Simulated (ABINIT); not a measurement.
**A GW chain in ABINIT: PbSe (Clausthalite)**

How does a plane-wave GW calculation on PbSe (Clausthalite) run from the first input to the gap?

Calculated with ABINIT 10.8.3; PBE and many-body steps on it, plane waves.

### Step 1. Starting point

The structure is cubic, space group Fm-3m (No. 225). Conventional cell: a = 6.121 Å, b = 6.121 Å, c = 6.121 Å, α = 90.00°, β = 90.00°, γ = 90.00°. Nearest to Pb lie 6 Se at 3.06 Å. Nearest to Se lie 6 Pb at 3.06 Å. Farther neighbours and most contacts between anions are not listed.

The cell and positions come from the Crystallography Open Database and are kept as given unless a step says otherwise. Spin-orbit coupling is left out unless a step names it.

### Step 2. Ground state

This step: ABINIT 10.8.3; DFT, PBE, plane waves, norm-conserving pseudopotentials.

The ground-state density comes first.

The input, run.abi:

```
acell 3*1.0 Angstrom
rprim 
  -0.000000000000 3.060650000000 3.060650000000
  3.060650000000 0.000000000000 3.060650000000
  3.060650000000 3.060650000000 -0.000000000000
ntypat 2
znucl 82 34
natom 2
typat 1 2
xred 
  0.000000000000 0.000000000000 0.000000000000
  0.500000000000 0.500000000000 0.500000000000
pp_dirpath "pseudos"
pseudos "Pb.upf, Se.upf"
ecut 48
ngkpt 6 6 6
nshiftk 1
shiftk 0 0 0
kptopt 1
chksymbreak 0
nband 28
occopt 1
tolvrs 1e-10
nstep 60
prtwf 0
optforces 0
optstress 0
indata_prefix "in"
outdata_prefix "out"
tmpdata_prefix "tmp"
```

On the command line:

```console
$ OMP_NUM_THREADS=1 mpirun -n 8 abinit run.abi > log
```

Numbers of over 12 decimals in the logs are rounded to 6 here.

What it wrote:

```text
.Version 10.8.3 of ABINIT. v10.8.2 released Aug 2026.

 Symmetries : space group Fm -3 m (#225); Bravais cF (face-center cubic)
================================================================================
 Values of the parameters that define the memory need of the present run
     intxc =       0    ionmov =       0      iscf =       7    lmnmax =       7
     lnmax =       7     mgfft =      54  mpssoang =       4    mqgrid =    3001
     natom =       2  nloc_mem =       1    nspden =       1   nspinor =       1
    nsppol =       1      nsym =      48    n1xccc =    2501    ntypat =       2
    occopt =       1   xclevel =       2
-    mband =          28        mffmem =           1         mkmem =           2
       mpw =        6168          nfft =      157464          nkpt =          16
================================================================================
  Rough estimation (10% accuracy) of disk space for files :
================================================================================

--------------------------------------------------------------------------------
------------- Echo of variables that govern the present computation ------------
--------------------------------------------------------------------------------
 -outvars: echo values of preprocessed input variables --------
            acell      1.8897261259E+00  1.8897261259E+00  1.8897261259E+00 Bohr

      chksymbreak           0
             ecut      4.80000000E+01 Hartree
-          fftalg         312

              ixc     -101130
              kpt      0.00000000E+00  0.00000000E+00  0.00000000E+00
                       1.66666667E-01  0.00000000E+00  0.00000000E+00
                       3.33333333E-01  0.00000000E+00  0.00000000E+00
                       5.00000000E-01  0.00000000E+00  0.00000000E+00
                       1.66666667E-01  1.66666667E-01  0.00000000E+00
                       3.33333333E-01  1.66666667E-01  0.00000000E+00
                       5.00000000E-01  1.66666667E-01  0.00000000E+00
                      -3.33333333E-01  1.66666667E-01  0.00000000E+00
                      -1.66666667E-01  1.66666667E-01  0.00000000E+00
   [... 5 further rows ...]
                      -3.33333333E-01  3.33333333E-01  1.66666667E-01
                      -3.33333333E-01  5.00000000E-01  1.66666667E-01
         kptrlatt        6    0    0      0    6    0      0    0    6
          kptrlen      4.90770878E+01
P           mkmem           2
            natom           2
            nband          28
            ngfft          54      54      54
             nkpt          16
            nstep          60
             nsym          48
           ntypat           2
              occ      2.000000  2.000000  2.000000  2.000000  2.000000  2.000000
                       2.000000  2.000000  2.000000  2.000000  2.000000  2.000000
                       2.000000  2.000000  2.000000  2.000000  2.000000  2.000000
                       2.000000  2.000000  2.000000  2.000000  2.000000  0.000000
                       0.000000  0.000000  0.000000  0.000000
        optforces           0
        optstress           0
            prtwf           0
            rprim     -0.0000000000E+00  3.0606500000E+00  3.0606500000E+00
[...]
spgroup         225

           tolvrs      1.00000000E-10

             xred      0.0000000000E+00  0.0000000000E+00  0.0000000000E+00
[...]
znucl       82.00000   34.00000

================================================================================

 chkinp: Checking input parameters for consistency.

================================================================================
== DATASET  1 ==================================================================
-   mpi_nproc: 8, omp_nthreads: 1 (-1 if OMP is not activated)

--- !DatasetInfo
iteration_state: {dtset: 1, }
dimensions: {natom: 2, nkpt: 16, mband: 28, nsppol: 1, nspinor: 1, nspden: 1, mpw: 6168, }
cutoff_energies: {ecut:  48.0, pawecutdg:  -1.0, }
electrons: {nelect:   4.60000000E+01, charge:   0.00000000E+00, occopt:   1.00000000E+00, tsmear:   1.00000000E-02, }

 Real(R)+Recip(G) space primitive vectors, cartesian coordinates (Bohr,Bohr^-1):
 R(1)=  0.0000000  5.7837903  5.7837903  G(1)= -0.0864485  0.0864485  0.0864485
 R(2)=  5.7837903  0.0000000  5.7837903  G(2)=  0.0864485 -0.0864485  0.0864485
 R(3)=  5.7837903  5.7837903  0.0000000  G(3)=  0.0864485  0.0864485 -0.0864485
 Unit cell volume ucvol=  3.8696136E+02 bohr^3
 Angles (23,13,12)=  6.00000000E+01  6.00000000E+01  6.00000000E+01 degrees

 getcut: wavevector=  0.0000  0.0000  0.0000  ngfft=  54  54  54
         ecut(hartree)=     48.000   => boxcut(ratio)=   2.11753

--- Pseudopotential description ------------------------------------------------
- Pb Generated using ONCVPSP code by D. R. Hamann
- 82.00000  22.00000  220131                  znucl, zion, pspdat
12 -101130 3 -1 1692                          pspcod,pspxc,lmax,lloc,mmax
     nproj     2     2     2     1
  pspatm : epsatm=   27.21822286
         --- l  ekb(1:nproj) -->
[...]
3    9.337611
 pspatm: atomic psp has been read  and splines computed

- Se Generated using ONCVPSP code by D. R. Hamann
- 34.00000  24.00000  171031                  znucl, zion, pspdat
12 -101130 2 -1 1214                          pspcod,pspxc,lmax,lloc,mmax
     nproj     2     2     2     0
  pspatm : epsatm=   25.39064422
         --- l  ekb(1:nproj) -->
[...]
2  -10.025082   -4.447563
 pspatm: atomic psp has been read  and splines computed

   2.42000789E+03                                ecore*ucvol(ha*bohr**3)
--------------------------------------------------------------------------------

_setup2: Arith. and geom. avg. npw (full set) are    6146.134    6146.124

================================================================================

--- !BeginCycle
iteration_state: {dtset: 1, }
solver: {iscf: 7, nstep: 60, nline: 4, wfoptalg: 0, }
tolerances: {tolvrs: 1.00E-10, }

     iter   Etot(hartree)      deltaE(h)  residm     vres2
 ETOT  1  -546.55587148277    -5.466E+02 1.503E+00 5.392E+01
 ETOT  2  -548.08399508039    -1.528E+00 1.705E-02 7.072E+01
 ETOT  3  -548.08924486702    -5.250E-03 1.298E-03 1.538E+01
 ETOT  4  -548.09071455146    -1.470E-03 1.910E-03 1.997E-01
 ETOT  5  -548.09073163564    -1.708E-05 5.765E-04 5.245E-02
 ETOT  6  -548.09073615383    -4.518E-06 7.468E-04 8.373E-04
 ETOT  7  -548.09073619814    -4.431E-08 1.399E-04 8.359E-04
 ETOT  8  -548.09073626263    -6.448E-08 1.719E-04 3.802E-06
 ETOT  9  -548.09073626279    -1.627E-10 2.854E-05 3.914E-07
 ETOT 10  -548.09073626283    -3.752E-11 3.544E-05 4.950E-10
 ETOT 11  -548.09073626283    -6.821E-12 7.017E-06 2.664E-12

 At SCF step   11       vres2   =  2.66E-12 < tolvrs=  1.00E-10 =>converged.

--- !ResultsGS
iteration_state: {dtset: 1, }
comment   : Summary of ground state results
lattice_vectors:
- [ -0.0000000,   5.7837903,   5.7837903, ]
- [  5.7837903,   0.0000000,   5.7837903, ]
- [  5.7837903,   5.7837903,  -0.0000000, ]
lattice_lengths: [   8.17951,    8.17951,    8.17951, ]
lattice_angles: [ 60.000,  60.000,  60.000, ] # degrees, (23, 13, 12)
lattice_volume:   3.8696136E+02
convergence: {deltae: -6.821E-12, res2:  2.664E-12, residm:  7.017E-06, diffor:  0.000E+00, }
etotal    :  -5.48090736E+02
entropy   :   0.00000000E+00
fermie    :   2.64444545E-01
cartesian_stress_tensor: null
pressure_GPa: null
xred      :
- [  0.0000E+00,   0.0000E+00,   0.0000E+00, Pb]
- [  5.0000E-01,   5.0000E-01,   5.0000E-01, Se]
cartesian_forces: null
force_length_stats: {min: null, max: null, mean: null, }

 Integrated electronic density in atomic spheres:
 ------------------------------------------------
 Atom  Sphere_radius  Integrated_density
    1        2.00000         18.00104528
    2        2.00000         21.20587967
================================================================================

 ----iterations are completed or convergence reached----

 Mean square residual over all n,k,spin=   34.500E-09; max=  70.171E-07
 reduced coordinates (array xred) for    2 atoms
       0.000000000000      0.000000000000      0.000000000000
       0.500000000000      0.500000000000      0.500000000000
 rms dE/dt=  0.0000E+00; max dE/dt=  0.0000E+00; dE/dt below (all hartree)
    1       0.000000000000      0.000000000000      0.000000000000
    2       0.000000000000      0.000000000000      0.000000000000

 cartesian coordinates (angstrom) at end:
    1      0.000000     0.000000     0.000000
    2      3.060650     3.060650     3.060650
 length scales=  1.889726125908  1.889726125908  1.889726125908 bohr
              =  1.000000000000  1.000000000000  1.000000000000 angstroms
 prteigrs : about to open file out_EIG
 Fermi (or HOMO) energy (hartree) =   0.26444   Average Vxc (hartree)=  -0.36978
 Eigenvalues (hartree) for nkpt=  16  k points:
 kpt#   1, nband= 28, wtk=  0.00463, kpt=  0.0000  0.0000  0.0000 (reduced coord)
  -7.36544   -5.14101   -5.14101   -5.14101   -4.87105   -2.72812   -2.72812   -2.72812
  -1.47209   -1.47209   -1.47203   -1.47203   -1.47203   -0.35442   -0.35442   -0.35442
  -0.35427   -0.35427   -0.23520    0.03262    0.19547    0.19547    0.19547    0.43771
   0.43771    0.43771    0.50446    0.50446
 prteigrs : prtvol=0 or 1, do not print more k-points.

--- !EnergyTerms
iteration_state     : {dtset: 1, }
comment             : Components of total free energy in Hartree
kinetic             :  2.05112349404853E+02
hartree             :  1.99528776955086E+02
xc                  : -6.28459960879724E+01
Ewald energy        : -2.59808509956887E+02
psp_core            :  6.25387472231196E+00
local_psp           : -5.63562873130953E+02
non_local_psp       : -7.27683581692739E+01
total_energy        : -5.48090736262835E+02
total_energy_eV     : -1.49143087222921E+04
band_energy         : -8.93411299021776E+01

== END DATASET(S) ==============================================================
================================================================================

 -outvars: echo values of variables after computation  --------
           etotal     -5.4809073626E+02
            nband          28
             nkpt          16
          spgroup         225
 [... the other variables as echoed above ...]

 Calculation completed.
```

Run time: 34 s. Hardware: 8 MPI ranks of Intel Xeon Platinum 8259CL at 2.50GHz (Skylake/Cascade Lake), shared host; peak memory 0.84 GiB; 4.5 min of CPU time.

Numbers from this step:

- total energy: -14914.3087 eV
- gap: 0.2961 eV
- k of the valence top: 0.5, 0, 0
- k of the conduction bottom: 0.5, 0, 0
- least direct gap: 0.2961 eV

The gap is direct, at (0.500, 0.000, 0.000).

(Part 1 of 3 ends here.)

[Paths, hosts, dates, memory and timing lines, banners, echoed tables and standing remarks are left out of the program output.]

[Logs are printed without paths, hosts, clocks, repeated set-up lines and the standing remarks that a program may print on its own settings, such as how far it seeks lower states.]

[Runs of the session that timed out or met a known fault of the program may be left out.]

[Hosts, paths, dates, database ids (printed as entryN), source tags and the programs' standing remarks are cut or masked in the printed files.]

[G0W0 gaps are taken among the corrected bands and points alone; a level outside them can change the order at an edge.]

[Where the unnamed code stands beside ABINIT at settings called matched, ABINIT's density can come from a denser mesh and the files from another edition; pairs whose starting gaps differed by over 0.03 eV were left out, so agreement reads better than it is.]
